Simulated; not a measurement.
# Collinear magnetic orders of FeP

Does FeP prefer parallel or opposed moments?

Program: an electronic-structure code. Level of theory: PBE; plane-wave spin-polarised DFT, collinear, PAW, self-consistent single point; PAW set soft_1. Results are calculated unless marked as measured.

**What experiment says.**

For FeP, MnP-type orthorhombic, helimagnetic (earlier literature work), “Anisotropic hyperfine interactions in FeP studied by 57Fe Mossbauer spectroscopy and 31P NMR” (2015, arxiv:1509.06953) quotes earlier work: moment (Fe1 moment in the two-site helical model) 0.37 μB [literature value from one of two magnetic models that the neutron data could not …].

## 1. The structure

Symmetry: Pnma, No. 62, orthorhombic system. Conventional cell: a = 5.187 Å, b = 3.093 Å, c = 5.793 Å, α = 90.00°, β = 90.00°, γ = 90.00°. Fe has 6 P at 2.26 to 2.35 Å nearest. Nearest to P lie 6 Fe at 2.26 to 2.35 Å. Farther neighbours are not listed.

## 2. Order 1, typed as ferro ++++

The density is converged from the given moments; the state reached depends on that start.

All moments start parallel, the simplest order.

input.yaml

```yaml
crystal:
  lattice:
    - [5.187, 0.0, 0.0]
    - [0.0, 3.093, 0.0]
    - [0.0, 0.0, 5.793]
  atoms:
    - { symbol: Fe, position: [0.995, 0.75, 0.2], spin: 2.8 }
    - { symbol: Fe, position: [0.005, 0.25, 0.8], spin: 2.8 }
    - { symbol: Fe, position: [0.505, 0.25, 0.7], spin: 2.8 }
    - { symbol: Fe, position: [0.495, 0.75, 0.3], spin: 2.8 }
    - { symbol: P, position: [0.81, 0.75, 0.57] }
    - { symbol: P, position: [0.19, 0.25, 0.43] }
    - { symbol: P, position: [0.69, 0.25, 0.07] }
    - { symbol: P, position: [0.31, 0.75, 0.93] }
magnetization:
  spin_polarized: true
kpoints:
  mp_grid: { grid: [6, 10, 6] }
hamiltonian:
  xc: pbe
  pseudopotentials: { kind: paw, paw: { folder: soft_1 } }
scf:
  occupations: { method: fermi_dirac, width: 0.05 }
  lower_state_search: "off"
checkpoint:
  write: ground.run
  compress: false
  write_wavefunctions: false
  write_every: 100000
```

Command:

```bash
$ dft run input.yaml --threads 4 --pin off --max-ram 15360MiB --backend cpu --events-out ev --progress --plain --runs-dir out
```

Numbers of over 12 decimals in the logs are rounded to 6 here.

What it wrote:

```text
Engine: dft, aarch64-unknown-linux-gnu
Pseudopotentials: kind: paw
Pseudopotential: Fe, paw, valence charge 16, recommended cutoff 420 eV (normal), soft_1/Fe.paw
Pseudopotential: P, paw, valence charge 5, recommended cutoff 420 eV (normal), soft_1/P.paw
Functional definition: PBE
  parameter kappa = 0.804
  parameter beta = 0.066725
  exchange = pbe_x(kappa = kappa, mu = beta*pi^2/3)
  correlation = pbe_c(beta = beta)
Crystal: 8 atoms, lattice volume = 92.939 Å³
Basis set: ecut = 420 eV, 1817 PW (Γ)
Bands: 58, of which v1, the nominal top of the filled ones, is band 42 counted from 1 (41 counted from 0)
Symmetry: 8 space group operations
Space group: Pnma (ITA 62), of the structure as read, at distance tolerance 4.5e-5 Å
Magnetic group: BNS 62.441 (UNI 539), of the structure as read, at distance tolerance 4.5e-5 Å
k-points: 96 of 360
Non-local potential: Fe, projectors of the file, l = 0: 3, l = 1: 2, l = 2: 3, l = 3: 1
Non-local potential: P, projectors of the file, l = 0: 2, l = 1: 2, l = 2: 1
PAW form: soft (Blöchl's): semilocal exchange-correlation on the pseudo side does not see the compensation charge
PAW one-centre angular grid: Fe, 590 points (default); XC on 64 Gauss nodes
PAW one-centre angular grid: P, 110 points (default); XC on 64 Gauss nodes
Initial density: superposition of atomic densities (chi_scale 0.1, normalization cell)
Starting moments: Σ|m| = 11.2 μB on 4 of 8 sites
Initial wavefunctions: pseudopotential atomic-orbital guess
Functional: x = pbe(κ = 0.804, μ = 0.219515), c = pbe(β = 0.066725)
SCF iter   1: F=—  HF=-20948.137714 eV  |F-HF|=—  |Δ(HF+E_count)|=         —  Δρ=1.07e-1 (↑7.85e-2 ↓1.07e-1)  dr2=4.25e0  dr2_m=6.84e0  M=5.384 μB ∫|m|=6.817 μB  β_m=0.30  ethr=3.10e-3  ⟨swp⟩=6.9  Hψ=44954  notcnv=0  defer=33
preconditioner: auto → Kerker (q_TF=auto, 2.683 Å⁻¹)  [metal: Δε(μ)=0.003 eV  Ē_g=8.649 eV  σ=0.050 eV  W_gap=0.01  n_scr=38 (ndim 8)  ℏωp=27.8 eV  f_vac=0.000  D(μ)=8.12/eV (n_scr^D=90)]
spin=Collinear: Kerker preconditioning applied to the charge; magnetization (m = ρ↑ − ρ↓) channel mixes plain (no charge-response kernel on spin).
SCF iter   2: F=—  HF=-20948.357703 eV  |F-HF|=—  |Δ(HF+E_count)|=   2.20e-1  Δρ=8.20e-2 (↑8.20e-2 ↓6.69e-2)  dr2=1.26e0  dr2_m=4.40e0  M=5.016 μB ∫|m|=6.468 μB  β_m=0.30  ethr=3.10e-3  ⟨swp⟩=2.2  Hψ=15937  notcnv=0  defer=1140
SCF iter   3: F=—  HF=-20948.592206 eV  |F-HF|=—  |Δ(HF+E_count)|=   2.35e-1  Δρ=6.39e-2 (↑6.39e-2 ↓6.31e-2)  dr2=8.15e-1  dr2_m=3.27e0  M=4.459 μB ∫|m|=5.961 μB  β_m=0.30  ethr=1.49e-3  ⟨swp⟩=2.2  Hψ=12205  notcnv=0  defer=1140
SCF iter   4: F=—  HF=-20948.677163 eV  |F-HF|=—  |Δ(HF+E_count)|=   8.50e-2  Δρ=5.12e-2 (↑5.12e-2 ↓4.73e-2)  dr2=7.15e-2  dr2_m=2.05e0  M=4.224 μB ∫|m|=5.671 μB  β_m=0.30  ethr=9.70e-4  ⟨swp⟩=2.3  Hψ=17039  notcnv=0  defer=1140
SCF iter   5: F=—  HF=-20948.872526 eV  |F-HF|=—  |Δ(HF+E_count)|=   1.95e-1  Δρ=4.44e-2 (↑4.37e-2 ↓4.44e-2)  dr2=1.40e-2  dr2_m=1.65e0  M=3.809 μB ∫|m|=5.225 μB  β_m=0.30  ethr=8.52e-5  ⟨swp⟩=1.9  Hψ=15646  notcnv=0  defer=1133
SCF iter   6: F=—  HF=-20949.033195 eV  |F-HF|=—  |Δ(HF+E_count)|=   1.61e-1  Δρ=3.92e-2 (↑3.89e-2 ↓3.92e-2)  dr2=1.69e-3  dr2_m=1.30e0  M=3.472 μB ∫|m|=4.832 μB  β_m=0.30  ethr=1.67e-5  ⟨swp⟩=2.1  Hψ=17009  notcnv=0  defer=1133
SCF iter   7: F=—  HF=-20949.158851 eV  |F-HF|=—  |Δ(HF+E_count)|=   1.26e-1  Δρ=3.57e-2 (↑3.46e-2 ↓3.57e-2)  dr2=4.65e-3  dr2_m=1.05e0  M=3.164 μB ∫|m|=4.455 μB  β_m=0.30  ethr=2.01e-6  ⟨swp⟩=2.2  Hψ=19201  notcnv=0  defer=1133
SCF iter   8: F=—  HF=-20949.257148 eV  |F-HF|=—  |Δ(HF+E_count)|=   9.83e-2  Δρ=3.19e-2 (↑3.10e-2 ↓3.19e-2)  dr2=4.50e-3  dr2_m=8.42e-1  M=2.902 μB ∫|m|=4.116 μB  β_m=0.30  ethr=2.01e-6  ⟨swp⟩=2.0  Hψ=19227  notcnv=0  defer=1133
SCF iter   9: F=—  HF=-20949.335952 eV  |F-HF|=—  |Δ(HF+E_count)|=   7.88e-2  Δρ=2.88e-2 (↑2.77e-2 ↓2.88e-2)  dr2=8.05e-3  dr2_m=6.75e-1  M=2.673 μB ∫|m|=3.809 μB  β_m=0.30  ethr=2.01e-6  ⟨swp⟩=2.0  Hψ=18168  notcnv=0  defer=1133
SCF iter  10: F=—  HF=-20949.397949 eV  |F-HF|=—  |Δ(HF+E_count)|=   6.20e-2  Δρ=2.55e-2 (↑2.50e-2 ↓2.55e-2)  dr2=6.79e-3  dr2_m=5.37e-1  M=2.475 μB ∫|m|=3.535 μB  β_m=0.30  ethr=2.01e-6  ⟨swp⟩=2.2  Hψ=18412  notcnv=0  defer=1133
[...]
Mixer restart at iter 12: flushing history
spin-set hold released at iteration 12 (site moments contracting): the magnetisation degrees of freedom join the quasi-Newton model from the next iteration; the mixer history was flushed
SCF iter  13: F=—  HF=-20949.514005 eV  |F-HF|=—  |Δ(HF+E_count)|=   2.61e-2  Δρ=1.69e-2 (↑1.69e-2 ↓1.65e-2)  dr2=8.51e-3  dr2_m=2.28e-1  M=2.105 μB ∫|m|=2.938 μB  β_m=0.42  ethr=2.01e-6  ⟨swp⟩=2.4  Hψ=18736  notcnv=0  defer=1130
SCF iter  14: F=—  HF=-20949.580432 eV  |F-HF|=—  |Δ(HF+E_count)|=   6.64e-2  Δρ=9.95e-3 (↑2.70e-3 ↓9.95e-3)  dr2=4.75e-2  dr2_m=3.28e-2  M=1.848 μB ∫|m|=2.409 μB  β_m=0.47  ethr=2.01e-6  ⟨swp⟩=2.7  Hψ=22078  notcnv=0  defer=1136
SCF iter  15: F=—  HF=-20949.583316 eV  |F-HF|=—  |Δ(HF+E_count)|=   2.88e-3  Δρ=1.77e-3 (↑1.77e-3 ↓1.54e-3)  dr2=2.08e-3  dr2_m=1.08e-3  M=1.732 μB ∫|m|=2.124 μB  β_m=0.68  ethr=2.01e-6  ⟨swp⟩=2.5  Hψ=21735  notcnv=0  defer=1136
SCF iter  16: F=—  HF=-20949.583870 eV  |F-HF|=—  |Δ(HF+E_count)|=   5.54e-4  Δρ=8.89e-4 (↑8.89e-4 ↓5.70e-4)  dr2=2.49e-4  dr2_m=3.54e-4  M=1.735 μB ∫|m|=2.124 μB  β_m=0.84  ethr=2.01e-6  ⟨swp⟩=1.4  Hψ=11483  notcnv=0  defer=1138
SCF iter  17: F=—  HF=-20949.584194 eV  |F-HF|=—  |Δ(HF+E_count)|=   3.23e-4  Δρ=1.71e-4 (↑1.71e-4 ↓1.49e-4)  dr2=1.80e-5  dr2_m=1.18e-5  M=1.718 μB ∫|m|=2.079 μB  β_m=0.86  ethr=2.97e-7  ⟨swp⟩=2.2  Hψ=16083  notcnv=0  defer=1138
SCF iter  18: F=—  HF=-20949.584201 eV  |F-HF|=—  |Δ(HF+E_count)|=   7.30e-6  Δρ=7.96e-5 (↑5.42e-5 ↓7.96e-5)  dr2=1.03e-5  dr2_m=9.70e-7  M=1.717 μB ∫|m|=2.077 μB  β_m=0.93  ethr=2.15e-8  ⟨swp⟩=2.8  Hψ=18640  notcnv=0  defer=1138
SCF iter  19: F=—  HF=-20949.584200 eV  |F-HF|=—  |Δ(HF+E_count)|=   5.00e-7  Δρ=1.19e-5 (↑1.19e-5 ↓6.76e-6)  dr2=4.94e-8  dr2_m=5.23e-8  M=1.716 μB ∫|m|=2.077 μB  β_m=0.95  ethr=1.19e-10  ⟨swp⟩=2.1  Hψ=31214  notcnv=0
SCF iter  20: F=—  HF=-20949.584200 eV  |F-HF|=—  |Δ(HF+E_count)|=   6.92e-8  Δρ=8.75e-6 (↑7.93e-6 ↓8.75e-6)  dr2=2.12e-7  dr2_m=2.11e-9  M=1.716 μB ∫|m|=2.076 μB  β_m=0.97  ethr=5.88e-11  ⟨swp⟩=2.5  Hψ=20656  notcnv=0
SCF iter  21: F=-20949.584200 eV  HF=-20949.584200 eV  |F-HF|=1.06e-10  |Δ(HF+E_count)|=   2.38e-8  Δρ=1.21e-6 (↑8.33e-7 ↓1.21e-6)  dr2=5.25e-10  dr2_m=5.60e-10  M=1.716 μB ∫|m|=2.076 μB  ethr=5.88e-11  ⟨swp⟩=1.0  Hψ=28655  notcnv=0
SCF 1 converged in 21 iterations: F = -20949.584200 eV  dr2 = 5.25e-10
  greatest PAW one-centre occupation: 1.000 electrons in one spin orbital (limit 2), on the Fe atom at site 3 (counted from 0), in its partial waves of l = 0
SCF converged after 21 iterations
Magnetization: 1.7160 μB (42.8580 up, 41.1420 down)
Absolute magnetization: 2.0765 μB (∫|ρ↑−ρ↓|, with the PAW one-centre terms)
Spin contamination: 0.0376 ħ² per cell (⟨S²⟩ above its minimum at these occupations)
Per-site moments (μB) at R_I (Å): [(0.454774, 0.933024), (0.454774, 0.933024), (0.454774, 0.933024), (0.454774, 0.933024), (-0.021030, 0.933024), (-0.021030, 0.933024), (-0.021030, 0.933024), (-0.021030, 0.933024)]
Free energy (F): -20949.584200 eV
Harris-Foulkes:  -20949.584200 eV  (|F-HF|=1.06e-10)
Internal energy: -20949.554259 eV  (E = F + TS)
E sigma→0 (E₀):  -20949.569230 eV
Entropy (-TS):   -0.029941 eV (-3.743 meV/atom)
Fermi energy:    16.199359 eV
--- Per-component energies (eV) ---
  E_band       = -832.605134
  E_kinetic    = 1629.294035
  E_local      = -10751.492809  (includes V_loc(G=0)·N_el)
  E_nonlocal   = 1277.938593
  E_hartree    = 4585.373058
  E_xc         = -746.084325
  E_vxc        = -829.176789  (∫ρ·V_xc dr)
  E_paw        = -7757.850773  (= ΣΔE_a)
  E_vpaw       = -1329.909455  (= ΣTr[D̂ρ^β])
  E_aug_tail   = -0.004016  (compensation charges beyond the density's cutoff)
  E_ewald      = -9186.728022
  E_smearing   = -0.029941  (= −TS)
  E_closure    = -0.000000  (closes the sum)
  Σ components = -20949.584200   (vs F -20949.584200, Δ=0.00e0)
```

It took 25 s on 4 threads of Arm Neoverse V2, shared host; peak memory 0.86 GiB; 96 s of CPU time.

Site moment by atom:

```
atom  site moment (μB)
 Fe1             0.455
 Fe2             0.455
 Fe3             0.455
 Fe4             0.455
  P5            -0.021
  P6            -0.021
  P7            -0.021
  P8            -0.021
```

The run ends ferromagnetic, with moments up to 0.455 μB.

## 3. Run 2 (antiferro ++−−)

Now an order with opposed moments, at the same cutoff and smearing.

input.yaml, the sections that differ from step 2:

```yaml
crystal:
  lattice:
    - [5.187, 0.0, 0.0]
    - [0.0, 3.093, 0.0]
    - [0.0, 0.0, 5.793]
  atoms:
    - { symbol: Fe, position: [0.995, 0.75, 0.2], spin: 2.8 }
    - { symbol: Fe, position: [0.005, 0.25, 0.8], spin: 2.8 }
    - { symbol: Fe, position: [0.505, 0.25, 0.7], spin: -2.8 }
    - { symbol: Fe, position: [0.495, 0.75, 0.3], spin: -2.8 }
    - { symbol: P, position: [0.81, 0.75, 0.57] }
    - { symbol: P, position: [0.19, 0.25, 0.43] }
    - { symbol: P, position: [0.69, 0.25, 0.07] }
    - { symbol: P, position: [0.31, 0.75, 0.93] }
output:
  write_density: true
  write_potential: true
  elf: true
  volumetric_format: npy
# magnetization, kpoints, hamiltonian, scf, checkpoint: as in step 2
```

What it wrote:

```text
[...]
Crystal: 8 atoms, lattice volume = 92.939 Å³
Basis set: ecut = 420 eV, 1817 PW (Γ)
Bands: 58, of which v1, the nominal top of the filled ones, is band 42 counted from 1 (41 counted from 0)
Symmetry: 4 space group operations
[...]
k-points: 120 of 360
[...]
Starting moments: Σ|m| = 11.2 μB on 4 of 8 sites
Starting magnetic order: altermagnet, d-wave, planar spin-momentum locking; spin-degenerate planes through Γ normal to [0 0 1], [1 0 0] of the run's lattice
[...]
SCF iter   1: F=—  HF=-20948.603762 eV  |F-HF|=—  |Δ(HF+E_count)|=         —  Δρ=9.28e-2 (↑9.28e-2 ↓9.28e-2)  dr2=4.09e0  dr2_m=6.62e0  M=0.000 μB ∫|m|=6.733 μB  β_m=0.30  ethr=3.10e-3  ⟨swp⟩=5.7  Hψ=53685  notcnv=0  defer=455
[...]
SCF iter  23: F=-20949.627980 eV  HF=-20949.627980 eV  |F-HF|=1.98e-9  |Δ(HF+E_count)|=   2.39e-7  Δρ=7.93e-7 (↑7.93e-7 ↓5.51e-7)  dr2=2.16e-9  dr2_m=4.09e-11  M=-0.000 μB ∫|m|=2.797 μB  ethr=4.86e-11  ⟨swp⟩=1.0  Hψ=38477  notcnv=0
SCF 1 converged in 23 iterations: F = -20949.627980 eV  dr2 = 2.16e-9
[...]
SCF converged after 23 iterations
an eigenvalue changed by more than its tolerance at an iteration that met the thresholds in force, so the SCF went on 2 times, its first undamped step at iteration 21: the last check found none over its tolerance
Magnetization: -0.0000 μB (42.0000 up, 42.0000 down)
Absolute magnetization: 2.7969 μB (∫|ρ↑−ρ↓|, with the PAW one-centre terms)
[...]
Per-site moments (μB) at R_I (Å): [(0.625500, 0.933024), (0.625500, 0.933024), (-0.625503, 0.933024), (-0.625503, 0.933024), (-0.00371339, 0.933024), (-0.00371339, 0.933024), (0.00371353, 0.933024), (0.00371353, 0.933024)]
Free energy (F): -20949.627980 eV
[...]
Internal energy: -20949.604089 eV  (E = F + TS)
E sigma→0 (E₀):  -20949.616034 eV
Entropy (-TS):   -0.023891 eV (-2.986 meV/atom)
Fermi energy:    16.199918 eV
[...]
--- Band table (eV; the first three rows and the last of 240) ---
  k-point 0 ↑: bands = [... 38 lower, 15.2220, 15.3601, 15.7269, 15.9003, 16.0370, 16.6583, 17.7267, 17.8984, ... 12 higher]
  k-point 1 ↑: bands = [... 38 lower, 15.1307, 15.4830, 15.8090, 15.9300, 16.1939, 16.7225, 17.6915, 17.9365, ... 12 higher]
  k-point 2 ↑: bands = [... 38 lower, 15.1271, 15.5399, 15.7108, 15.7852, 16.8891, 16.8955, 17.4599, 18.1469, ... 12 higher]
  k-point 119 ↓: bands = [... 38 lower, 15.4639, 15.4639, 15.5877, 15.5877, 16.5995, 16.5995, 18.2831, 18.2831, ... 12 higher]
```

The job ended after 46 s (4 threads; peak memory 1 GiB).

Site moment by atom:

```
atom  site moment (μB)
 Fe1             0.625
 Fe2             0.625
 Fe3            -0.626
 Fe4            -0.626
  P5            -0.004
  P6            -0.004
  P7             0.004
  P8             0.004
```

The run ends antiferromagnetic, with moments up to 0.626 μB, 5.47 meV an atom below the first run in free energy.

Spin density in the ac plane at fractional y = 0.250, with atoms of Fe and P within 0.2 Å of it.

Ten even steps from '_' (-1.1 e/Å³) to '@' (1.1 e/Å³), each cell a mean:
```
++++======================++
**++++==================++++
@@##++==================++##
%%**++======::..--======++##
++++========::__::======++++
==============----==========
============================
============================
============================
============================
============================
============================
============================
============================
============================
```
Columns run along a (5.2 Å), rows up along c (5.8 Å). Atoms in or near the plane, at fractional coordinates: Fe at (0.00, 0.80), Fe at (0.50, 0.70), P at (0.19, 0.43), P at (0.69, 0.07).

Valence density in the ac plane at fractional y = 0.250, with atoms of Fe and P within 0.2 Å of it. It is the smooth field of the valence electrons, not physical close to the nuclei.

Ten steps, logarithmic in the rise over the least value, from '0' (0 e/Å³) to '9' (27 e/Å³), each cell a mean:
```
22100011222222
75211112221236
98311245311158
97311489731148
53111589731124
22222367521111
12222223210001
12112210000000
12012210000000
12222110000000
11211100110000
01100001221110
00000001222211
00000001200221
00000001211221
```
Columns run along a (5.2 Å), rows up along c (5.8 Å). Atoms in or near the plane, at fractional coordinates: Fe at (0.00, 0.80), Fe at (0.50, 0.70), P at (0.19, 0.43), P at (0.69, 0.07).

ELF in the ac plane at fractional y = 0.250, with atoms of Fe and P within 0.2 Å of it. It is the smooth field of the valence electrons, not physical close to the nuclei.

Values, 15 rows by 14 columns, each cell a mean:
```
0.19 0.19 0.20 0.24 0.22 0.20 0.28 0.56 0.77 0.78 0.77 0.73 0.41 0.18
0.53 0.38 0.20 0.25 0.29 0.23 0.21 0.29 0.46 0.64 0.67 0.43 0.24 0.39
0.87 0.54 0.19 0.22 0.25 0.19 0.29 0.31 0.23 0.23 0.35 0.22 0.26 0.69
0.72 0.44 0.17 0.23 0.20 0.24 0.59 0.73 0.45 0.17 0.23 0.20 0.24 0.58
0.31 0.24 0.24 0.36 0.22 0.26 0.68 0.86 0.54 0.19 0.22 0.26 0.19 0.29
0.30 0.47 0.64 0.67 0.44 0.24 0.39 0.52 0.37 0.20 0.25 0.29 0.23 0.22
0.55 0.76 0.74 0.74 0.72 0.42 0.20 0.20 0.20 0.20 0.23 0.21 0.19 0.28
0.58 0.50 0.19 0.24 0.64 0.67 0.37 0.20 0.19 0.18 0.14 0.10 0.10 0.26
0.60 0.36 0.03 0.05 0.50 0.70 0.46 0.26 0.18 0.12 0.07 0.05 0.08 0.28
0.66 0.67 0.35 0.30 0.60 0.61 0.38 0.25 0.21 0.17 0.11 0.08 0.11 0.32
0.55 0.71 0.68 0.59 0.54 0.41 0.29 0.34 0.43 0.43 0.35 0.26 0.21 0.29
0.33 0.43 0.43 0.35 0.25 0.21 0.29 0.55 0.71 0.68 0.59 0.55 0.41 0.29
0.24 0.21 0.16 0.10 0.07 0.11 0.32 0.67 0.68 0.35 0.30 0.61 0.61 0.38
0.26 0.18 0.12 0.07 0.05 0.08 0.28 0.60 0.34 0.03 0.05 0.49 0.71 0.47
0.20 0.19 0.18 0.14 0.10 0.10 0.25 0.58 0.50 0.17 0.22 0.65 0.68 0.37
```
Columns run along a (5.2 Å), rows up along c (5.8 Å). Atoms in or near the plane, at fractional coordinates: Fe at (0.00, 0.80), Fe at (0.50, 0.70), P at (0.19, 0.43), P at (0.69, 0.07).

## 4. Start 3: antiferro +−+−

A self-consistent run from these starting moments shows which magnetic state they lead to.

input.yaml, the sections that differ from step 3:

```yaml
crystal:
  lattice:
    - [5.187, 0.0, 0.0]
    - [0.0, 3.093, 0.0]
    - [0.0, 0.0, 5.793]
  atoms:
    - { symbol: Fe, position: [0.995, 0.75, 0.2], spin: 2.8 }
    - { symbol: Fe, position: [0.005, 0.25, 0.8], spin: -2.8 }
    - { symbol: Fe, position: [0.505, 0.25, 0.7], spin: 2.8 }
    - { symbol: Fe, position: [0.495, 0.75, 0.3], spin: -2.8 }
    - { symbol: P, position: [0.81, 0.75, 0.57] }
    - { symbol: P, position: [0.19, 0.25, 0.43] }
    - { symbol: P, position: [0.69, 0.25, 0.07] }
    - { symbol: P, position: [0.31, 0.75, 0.93] }
# magnetization, kpoints, hamiltonian, scf, checkpoint: as in step 3
# output: removed
```

What it wrote:

```text
[...]
Crystal: 8 atoms, lattice volume = 92.939 Å³
Basis set: ecut = 420 eV, 1817 PW (Γ)
Bands: 58, of which v1, the nominal top of the filled ones, is band 42 counted from 1 (41 counted from 0)
Symmetry: 4 space group operations
[...]
k-points: 96 of 360 (time reversal used)
[...]
Starting moments: Σ|m| = 11.2 μB on 4 of 8 sites
[...]
Per-site moments (μB) at R_I (Å): [(0.717787, 0.933024), (-0.717788, 0.933024), (0.717787, 0.933024), (-0.717788, 0.933024), (-8.373990665092544e-5, 0.933024), (8.401736104394731e-5, 0.933024), (-8.373990665098093e-5, 0.933024), (8.401736104378546e-5, 0.933024)]
Free energy (F): -20949.657924 eV
[...]
Internal energy: -20949.641547 eV  (E = F + TS)
E sigma→0 (E₀):  -20949.649735 eV
Entropy (-TS):   -0.016378 eV (-2.047 meV/atom)
Fermi energy:    16.131779 eV
[...]
[key lines of the parts left out:]
SCF converged after 22 iterations
Magnetization: -0.0000 μB (42.0000 up, 42.0000 down)
```

Elapsed: 47 s, on 4 threads; peak memory 0.88 GiB.

Site moment by atom:

```
atom  site moment (μB)
 Fe1             0.718
 Fe2            -0.718
 Fe3             0.718
 Fe4            -0.718
  P5             0.000
  P6             0.000
  P7             0.000
  P8             0.000
```

The run ends antiferromagnetic, with moments up to 0.718 μB, 9.22 meV an atom below the first run in free energy.

(Continued in part 2 of 2.)

[Logs and program files are shortened in this print: banners, set-up blocks, solver, clock and traceback lines can be left out without a mark of their own.]

[Logs are printed without paths, hosts, clocks, repeated set-up lines and the standing remarks that a program may print on its own settings, such as how far it seeks lower states.]

[Hosts, paths, dates, database ids (printed as entryN), source tags and the programs' standing remarks are cut or masked in the printed files.]

[Where a cell is said to come from a database of computed structures, the database is the Materials Project.]
